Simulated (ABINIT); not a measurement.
## BAs (F-43m): G0W0 in ABINIT against the wavefunction cutoff in GW

How does the gap of BAs (F-43m) converge in the wavefunction cutoff in GW?

Calculated with ABINIT 10.8.3; PBE and many-body steps on it, plane waves.

### Step 1. Starting point

Symmetry: F-43m, No. 216, cubic system. Conventional cell: a = 4.777 Å, b = 4.777 Å, c = 4.777 Å, α = 90.00°, β = 90.00°, γ = 90.00°. Nearest to B lie 4 As at 2.07 Å. Nearest to As lie 4 B at 2.07 Å. Farther neighbours are not listed.

The cell and positions come from the Crystallography Open Database and are kept as given unless a step says otherwise.

### Step 2. Screening, 6×6×6 mesh, 70 bands, screening to 195.9 eV

This step: ABINIT 10.8.3; RPA screening on PBE, plane waves, norm-conserving pseudopotentials.

The RPA dielectric matrix is built and inverted for each q.

run.abi

```
acell 3*1.0 Angstrom
rprim 
  -0.000000000000 2.388500000000 2.388500000000
  2.388500000000 -0.000000000000 2.388500000000
  2.388500000000 2.388500000000 -0.000000000000
ntypat 2
znucl 5 33
natom 2
typat 1 2
xred 
  0.000000000000 0.000000000000 0.000000000000
  0.250000000000 0.250000000000 0.250000000000
pp_dirpath "pseudos"
pseudos "B.upf, As.upf"
ecut 38
ngkpt 6 6 6
nshiftk 1
shiftk 0 0 0
kptopt 1
chksymbreak 0
istwfk *1
occopt 1
irdwfk 1
optdriver 3
nband 70
ecuteps 7.2
inclvkb 2
awtr 1
symchi 1
ecutwfn 11.4
indata_prefix "in"
outdata_prefix "out"
tmpdata_prefix "tmp"
```

On the command line:

```bash
$ OMP_NUM_THREADS=1 mpirun -n 8 abinit run.abi > log
```

The log of the run:

```text
.Version 10.8.3 of ABINIT. v10.8.2 released Aug 2026.

 Symmetries : space group F-4 3 m (#216); Bravais cF (face-center cubic)
[... echo of the input left out ...]
== DATASET  1 ==================================================================
-   mpi_nproc: 8, omp_nthreads: 1 (-1 if OMP is not activated)

--- !DatasetInfo
iteration_state: {dtset: 1, }
dimensions: {natom: 2, nkpt: 16, mband: 70, nsppol: 1, nspinor: 1, nspden: 1, mpw: 347, }
cutoff_energies: {ecut:  11.4, pawecutdg:  -1.0, }
electrons: {nelect:   1.80000000E+01, charge:   0.00000000E+00, occopt:   1.00000000E+00, tsmear:   1.00000000E-02, }

 SCREENING: Calculation of the susceptibility and dielectric matrices

 Based on a program developped by R.W. Godby, V. Olevano, G. Onida, and L. Reining.
 Incorporated in ABINIT by V. Olevano, G.-M. Rignanese, and M. Torrent.
.Using double precision arithmetic ; gwpc =  8

[... cell and pseudopotentials left out ...]
--------------------------------------------------------------------------------

 ==== K-mesh for the wavefunctions ====
 Number of points in the irreducible wedge :    16
[... list of points left out ...]
 Together with 24 symmetry operations and time-reversal symmetry
 yields   216 points in the full Brillouin Zone.

 ==== Q-mesh for the screening function ====
 Number of points in the irreducible wedge :    16
[... list of points left out ...]
 Together with 24 symmetry operations and time-reversal symmetry
 yields   216 points in the full Brillouin Zone.

 setmesh: FFT mesh size selected  =    18x   18x   18
          total number of points  =         5832

 vcoul_init : cutoff-mode = AUXILIARY_FUNCTION
 q-points for optical limit:   1
     1)      0.000010    0.000020    0.000030

- screening: taking advantage of time-reversal symmetry
- Maximum band index for partially occupied states nbvw = 9
- Remaining bands to be divided among processors   nbcw = 61
- Number of bands treated by each node ~7

 Number of electrons calculated from density =   16.2220; Expected =   18.0000
 average of density, n =  0.088207
 r_s =    1.3936
 omega_plasma =   28.6489 [eV]

 calculating chi0 at frequencies [eV] :
  1    0.000000E+00    0.000000E+00
  2    0.000000E+00    2.864886E+01

--------------------------------------------------------------------------------
  q-point number  1        q = ( 0.000000, 0.000000, 0.000000) [r.l.u.]
--------------------------------------------------------------------------------
[... chi0 elements left out ...]
 For q-point:  0.000010 0.000020 0.000030
  dielectric constant =  10.5650
  dielectric constant without local fields =  11.5876

  Average fulfillment of the sum rule on Im[epsilon] for q-point    1 :     66.92  [%]
[... wings left out ...]
  q-point number  2        q = ( 0.166667, 0.000000, 0.000000) [r.l.u.]
--------------------------------------------------------------------------------
[... chi0 elements left out ...]
  Average fulfillment of the sum rule on Im[epsilon] for q-point    2 :    324.16  [%]

 [... 14 further q-points ...]
```

It took 16 s on 8 MPI ranks of AMD EPYC 7B13 (Zen 3), shared host; peak memory 0.76 GiB; 2.1 min of CPU time.

Numbers from this step:

- ε∞ with local fields, on this mesh, along the program's q direction: 10.56
- the same without local fields: 11.59
- plasma frequency: 28.65 eV
- plane waves in the screening matrix: 169

Local fields lower ε∞ by 9 %.

### Step 3. 11.4 Ha

This step: G0W0 on PBE, plane waves, norm-conserving pseudopotentials.

Changes to run.abi since step 2:

```diff
@@ -23,8 +23,17 @@
 irdwfk 1
-optdriver 3
+optdriver 4
 nband 70
+gwcalctyp 0
+ecutsigx 11.4
+symsigma 1
+nkptgw 2
+kptgw 
+  0.0000000000 0.0000000000 0.0000000000
+  0.3333333333 0.3333333333 0.0000000000
+bdgw 
+  7 12
+  8 11
 ecuteps 7.2
-inclvkb 2
-awtr 1
-symchi 1
+irdscr 1
+ppmodel 1
 ecutwfn 11.4
```

The log of the run:

```text
.Version 10.8.3 of ABINIT. v10.8.2 released Aug 2026.

 Symmetries : space group F-4 3 m (#216); Bravais cF (face-center cubic)
[... echo of the input left out ...]
== DATASET  1 ==================================================================
-   mpi_nproc: 8, omp_nthreads: 1 (-1 if OMP is not activated)

--- !DatasetInfo
iteration_state: {dtset: 1, }
dimensions: {natom: 2, nkpt: 16, mband: 70, nsppol: 1, nspinor: 1, nspden: 1, mpw: 347, }
cutoff_energies: {ecut:  11.4, pawecutdg:  -1.0, }
electrons: {nelect:   1.80000000E+01, charge:   0.00000000E+00, occopt:   1.00000000E+00, tsmear:   1.00000000E-02, }

 SIGMA: Calculation of the GW corrections

 Based on a program developped by R.W. Godby, V. Olevano, G. Onida, and L. Reining.
 Incorporated in ABINIT by V. Olevano, G.-M. Rignanese, and M. Torrent.
.Using double precision arithmetic ; gwpc =  8

[... cell and pseudopotentials left out ...]
--------------------------------------------------------------------------------

 ==== K-mesh for the wavefunctions ====
 Number of points in the irreducible wedge :    16
[... list of points left out ...]
 Together with 24 symmetry operations and time-reversal symmetry
 yields   216 points in the full Brillouin Zone.

 ==== Q-mesh for screening function ====
 Number of points in the irreducible wedge :    16
[... list of points left out ...]
 Together with 24 symmetry operations and time-reversal symmetry
 yields   216 points in the full Brillouin Zone.

 vcoul_init : cutoff-mode = AUXILIARY_FUNCTION
 q-points for optical limit:   1
     1)      0.000010    0.000020    0.000030
 setmesh: FFT mesh size selected  =    20x   20x   20
          total number of points  =         8000

 Number of electrons calculated from density =   16.2220; Expected =   18.0000
 average of density, n =  0.088207
 r_s =    1.3936
 omega_plasma =   28.6489 [eV]

 === KS Band Gaps ===
  >>>> For spin  1
   Minimum direct gap =   3.2922 [eV], located at k-point      :   0.0000  0.0000  0.0000
   Fundamental gap    =   1.2941 [eV], Top of valence bands at :   0.0000  0.0000  0.0000
                                       Bottom of conduction at :   0.3333  0.3333  0.0000
 SIGMA fundamental parameters:
 PLASMON POLE MODEL  1
 number of plane-waves for SigmaX                  331
 number of plane-waves for SigmaC and W            169
 number of plane-waves for wavefunctions           331
 number of bands                                    70
 number of independent spin polarizations            1
 number of spinorial components                      1
 number of k-points in IBZ                          16
 number of q-points in IBZ                          16
 number of symmetry operations                      24
 number of k-points in BZ                          216
 number of q-points in BZ                          216
 number of frequencies for dSigma/dE                 9
 frequency step for dSigma/dE [eV]                0.25
 number of omega for Sigma on real axis              0
 max omega for Sigma on real axis  [eV]           0.00
 zcut for avoiding poles [eV]                     0.10

 EPSILON^-1 parameters (SCR file):
 dimension of the eps^-1 matrix on file            169
 dimension of the eps^-1 matrix used               169
 number of plane-waves for wavefunctions           331
 number of bands                                    70
 number of q-points in IBZ                          16
 number of frequencies                               2
 number of real frequencies                          1
 number of imag frequencies                          1

 matrix elements of self-energy operator (all in [eV])

 Perturbative Calculation

--- !SelfEnergy_ee
iteration_state: {dtset: 1, }
kpoint     : [   0.000,    0.000,    0.000, ]
spin       : 1
KS_gap     :    3.292
QP_gap     :    4.075
Delta_QP_KS:    0.783
data: !SigmaeeData |
     Band     E0 <VxcDFT>   SigX SigC(E0)      Z dSigC/dE  Sig(E)    E-E0       E
        7   6.564 -13.711 -15.362   1.014   0.812  -0.232 -14.228  -0.517   6.048
        8   6.564 -13.711 -15.362   1.014   0.812  -0.232 -14.228  -0.517   6.048
        9   6.564 -13.711 -15.362   1.014   0.812  -0.232 -14.228  -0.517   6.048
       10   9.857 -12.608  -8.305  -3.977   0.816  -0.225 -12.342   0.267  10.123
       11   9.857 -12.608  -8.305  -3.977   0.816  -0.225 -12.342   0.267  10.123
       12   9.857 -12.608  -8.305  -3.977   0.816  -0.225 -12.342   0.267  10.123

--- !SelfEnergy_ee
iteration_state: {dtset: 1, }
kpoint     : [   0.333,    0.333,    0.000, ]
spin       : 1
KS_gap     :    4.745
QP_gap     :    5.744
Delta_QP_KS:    1.000
data: !SigmaeeData |
     Band     E0 <VxcDFT>   SigX SigC(E0)      Z dSigC/dE  Sig(E)    E-E0       E
        8   3.114 -12.994 -16.130   2.203   0.799  -0.251 -13.740  -0.746   2.368
        9   3.114 -12.994 -16.130   2.203   0.799  -0.251 -13.740  -0.746   2.368
       10   7.859 -11.226  -7.067  -3.851   0.823  -0.215 -10.973   0.254   8.112
       11   9.721 -10.726  -5.901  -4.464   0.823  -0.215 -10.428   0.297  10.018

== END DATASET(S) ==============================================================
================================================================================

 -outvars: echo values of variables after computation  --------
           etotal      0.0000000000E+00
            nband          70
             nkpt          16
          spgroup         216
 [... the other variables as echoed above ...]

 Calculation completed.
```

Elapsed: 5.9 s, on 8 MPI ranks; peak memory 0.82 GiB; 46 s of CPU time.

Numbers from this step:

| Quantity | Value |
| --- | --- |
| G0W0 gap on the points computed | 2.064 eV |
| starting gap on the mesh | 1.294 eV |
| k of the valence top | 0, 0, 0 |
| k of the conduction bottom | 0.3333, 0.3333, 0 |
| Z at the valence top | 0.812 |
| Z at the conduction bottom | 0.823 |
| least direct G0W0 gap on the computed points | 4.075 eV |

### Step 4. Screening, 6×6×6 mesh, 70 bands, screening to 195.9 eV

This step: RPA screening on PBE, plane waves, norm-conserving pseudopotentials.

Changes to run.abi since step 3:

```diff
@@ -23,18 +23,9 @@
 irdwfk 1
-optdriver 4
+optdriver 3
 nband 70
-gwcalctyp 0
-ecutsigx 11.4
-symsigma 1
-nkptgw 2
-kptgw 
-  0.0000000000 0.0000000000 0.0000000000
-  0.3333333333 0.3333333333 0.0000000000
-bdgw 
-  7 12
-  8 11
 ecuteps 7.2
-irdscr 1
-ppmodel 1
-ecutwfn 11.4
+inclvkb 2
+awtr 1
+symchi 1
+ecutwfn 19
 indata_prefix "in"
```

The log of the run:

```text
.Version 10.8.3 of ABINIT. v10.8.2 released Aug 2026.

 Symmetries : space group F-4 3 m (#216); Bravais cF (face-center cubic)
[... echo of the input left out ...]
== DATASET  1 ==================================================================
-   mpi_nproc: 8, omp_nthreads: 1 (-1 if OMP is not activated)

--- !DatasetInfo
iteration_state: {dtset: 1, }
dimensions: {natom: 2, nkpt: 16, mband: 70, nsppol: 1, nspinor: 1, nspden: 1, mpw: 745, }
cutoff_energies: {ecut:  19.0, pawecutdg:  -1.0, }
electrons: {nelect:   1.80000000E+01, charge:   0.00000000E+00, occopt:   1.00000000E+00, tsmear:   1.00000000E-02, }

 SCREENING: Calculation of the susceptibility and dielectric matrices

 Based on a program developped by R.W. Godby, V. Olevano, G. Onida, and L. Reining.
 Incorporated in ABINIT by V. Olevano, G.-M. Rignanese, and M. Torrent.
.Using double precision arithmetic ; gwpc =  8

[... cell and pseudopotentials left out ...]
--------------------------------------------------------------------------------

 ==== K-mesh for the wavefunctions ====
 Number of points in the irreducible wedge :    16
[... list of points left out ...]
 Together with 24 symmetry operations and time-reversal symmetry
 yields   216 points in the full Brillouin Zone.

 ==== Q-mesh for the screening function ====
 Number of points in the irreducible wedge :    16
[... list of points left out ...]
 Together with 24 symmetry operations and time-reversal symmetry
 yields   216 points in the full Brillouin Zone.

 setmesh: FFT mesh size selected  =    20x   20x   20
          total number of points  =         8000

 vcoul_init : cutoff-mode = AUXILIARY_FUNCTION
 q-points for optical limit:   1
     1)      0.000010    0.000020    0.000030

- screening: taking advantage of time-reversal symmetry
- Maximum band index for partially occupied states nbvw = 9
- Remaining bands to be divided among processors   nbcw = 61
- Number of bands treated by each node ~7

 Number of electrons calculated from density =   17.7988; Expected =   18.0000
 average of density, n =  0.096781
 r_s =    1.3512
 omega_plasma =   30.0089 [eV]

 calculating chi0 at frequencies [eV] :
  1    0.000000E+00    0.000000E+00
  2    0.000000E+00    3.000890E+01

--------------------------------------------------------------------------------
  q-point number  1        q = ( 0.000000, 0.000000, 0.000000) [r.l.u.]
--------------------------------------------------------------------------------
[... chi0 elements left out ...]
 For q-point:  0.000010 0.000020 0.000030
  dielectric constant =  10.6685
  dielectric constant without local fields =  11.7044

  Average fulfillment of the sum rule on Im[epsilon] for q-point    1 :     59.19  [%]
[... wings left out ...]
  q-point number  2        q = ( 0.166667, 0.000000, 0.000000) [r.l.u.]
--------------------------------------------------------------------------------
[... chi0 elements left out ...]
  Average fulfillment of the sum rule on Im[epsilon] for q-point    2 :     83.58  [%]

 [... 14 further q-points ...]
```

Elapsed: 13 s, on 8 MPI ranks; peak memory 0.87 GiB; 1.7 min of CPU time.

Numbers from this step:

```
ε∞ with local fields, on this mesh, along the program's q direction : 10.67
the same without local fields                                       : 11.70
plasma frequency                                                    : 30.01 eV
plane waves in the screening matrix                                 : 169
```

### Step 5. 19 Ha

The self-energy is evaluated for the states that the input lists, and the levels follow from it, in one-shot runs by the linearised quasiparticle equation.

This step: G0W0 on PBE, plane waves, norm-conserving pseudopotentials.

Changes to run.abi since step 4:

```diff
@@ -23,8 +23,17 @@
 irdwfk 1
-optdriver 3
+optdriver 4
 nband 70
+gwcalctyp 0
+ecutsigx 19
+symsigma 1
+nkptgw 2
+kptgw 
+  0.0000000000 0.0000000000 0.0000000000
+  0.3333333333 0.3333333333 0.0000000000
+bdgw 
+  7 12
+  8 11
 ecuteps 7.2
-inclvkb 2
-awtr 1
-symchi 1
+irdscr 1
+ppmodel 1
 ecutwfn 19
```

The log of the run:

```text
.Version 10.8.3 of ABINIT. v10.8.2 released Aug 2026.

 Symmetries : space group F-4 3 m (#216); Bravais cF (face-center cubic)
[... echo of the input left out ...]
== DATASET  1 ==================================================================
-   mpi_nproc: 8, omp_nthreads: 1 (-1 if OMP is not activated)

--- !DatasetInfo
iteration_state: {dtset: 1, }
dimensions: {natom: 2, nkpt: 16, mband: 70, nsppol: 1, nspinor: 1, nspden: 1, mpw: 745, }
cutoff_energies: {ecut:  19.0, pawecutdg:  -1.0, }
electrons: {nelect:   1.80000000E+01, charge:   0.00000000E+00, occopt:   1.00000000E+00, tsmear:   1.00000000E-02, }

 SIGMA: Calculation of the GW corrections

 Based on a program developped by R.W. Godby, V. Olevano, G. Onida, and L. Reining.
 Incorporated in ABINIT by V. Olevano, G.-M. Rignanese, and M. Torrent.
.Using double precision arithmetic ; gwpc =  8

[... cell and pseudopotentials left out ...]
--------------------------------------------------------------------------------

 ==== K-mesh for the wavefunctions ====
 Number of points in the irreducible wedge :    16
[... list of points left out ...]
 Together with 24 symmetry operations and time-reversal symmetry
 yields   216 points in the full Brillouin Zone.

 ==== Q-mesh for screening function ====
 Number of points in the irreducible wedge :    16
[... list of points left out ...]
 Together with 24 symmetry operations and time-reversal symmetry
 yields   216 points in the full Brillouin Zone.

 vcoul_init : cutoff-mode = AUXILIARY_FUNCTION
 q-points for optical limit:   1
     1)      0.000010    0.000020    0.000030
 setmesh: FFT mesh size selected  =    25x   25x   25
          total number of points  =        15625

 Number of electrons calculated from density =   17.7988; Expected =   18.0000
[...]
number of omega for Sigma on real axis              0
 max omega for Sigma on real axis  [eV]           0.00
 zcut for avoiding poles [eV]                     0.10

 EPSILON^-1 parameters (SCR file):
 dimension of the eps^-1 matrix on file            169
 dimension of the eps^-1 matrix used               169
 number of plane-waves for wavefunctions           725
 number of bands                                    70
 number of q-points in IBZ                          16
 number of frequencies                               2
 number of real frequencies                          1
 number of imag frequencies                          1

 matrix elements of self-energy operator (all in [eV])

 Perturbative Calculation

--- !SelfEnergy_ee
iteration_state: {dtset: 1, }
kpoint     : [   0.000,    0.000,    0.000, ]
spin       : 1
KS_gap     :    3.292
QP_gap     :    4.083
Delta_QP_KS:    0.791
data: !SigmaeeData |
     Band     E0 <VxcDFT>   SigX SigC(E0)      Z dSigC/dE  Sig(E)    E-E0       E
        7   6.564 -13.667 -15.484   0.985   0.806  -0.241 -14.337  -0.670   5.895
        8   6.564 -13.667 -15.484   0.985   0.806  -0.241 -14.337  -0.670   5.895
        9   6.564 -13.667 -15.484   0.985   0.806  -0.241 -14.337  -0.670   5.895
[...]
--- !SelfEnergy_ee
iteration_state: {dtset: 1, }
kpoint     : [   0.333,    0.333,    0.000, ]
spin       : 1
KS_gap     :    4.745
QP_gap     :    5.843
Delta_QP_KS:    1.098
data: !SigmaeeData |
     Band     E0 <VxcDFT>   SigX SigC(E0)      Z dSigC/dE  Sig(E)    E-E0       E
[...]
10   7.859 -11.285  -7.201  -3.873   0.816  -0.226 -11.114   0.171   8.030
       11   9.721 -10.811  -6.045  -4.492   0.814  -0.228 -10.588   0.223   9.944

== END DATASET(S) ==============================================================
================================================================================

 -outvars: echo values of variables after computation  --------
           etotal      0.0000000000E+00
            nband          70
             nkpt          16
          spgroup         216
 [... the other variables as echoed above ...]

 Calculation completed.
```

It took 5.9 s on 8 MPI ranks; peak memory 0.9 GiB.

This step gave:

```yaml
g0w0_gap_on_the_points_computed: 2.135 eV
starting_gap_on_the_mesh: 1.294 eV
k_of_the_valence_top: 0, 0, 0
k_of_the_conduction_bottom: 0.3333, 0.3333, 0
z_at_the_valence_top: 0.806
z_at_the_conduction_bottom: 0.816
least_direct_g0w0_gap_on_the_computed_points: 4.083 eV
```

The gap on the mesh goes from 1.29 eV to 2.13 eV, a correction of +0.84 eV.

(Part 1 of 2 ends here.)

[Paths, hosts, dates, memory and timing lines, banners, echoed tables and standing remarks are left out of the program output.]

[Logs are printed without paths, hosts, clocks, repeated set-up lines and the standing remarks that a program may print on its own settings, such as how far it seeks lower states.]

[Runs of the session that timed out or met a known fault of the program may be left out.]

[Hosts, paths, dates, database ids (printed as entryN), source tags and the programs' standing remarks are cut or masked in the printed files.]

[G0W0 gaps are taken among the corrected bands and points alone; a level outside them can change the order at an edge.]

[Where the unnamed code stands beside ABINIT at settings called matched, ABINIT's density can come from a denser mesh and the files from another edition; pairs whose starting gaps differed by over 0.03 eV were left out, so agreement reads better than it is.]
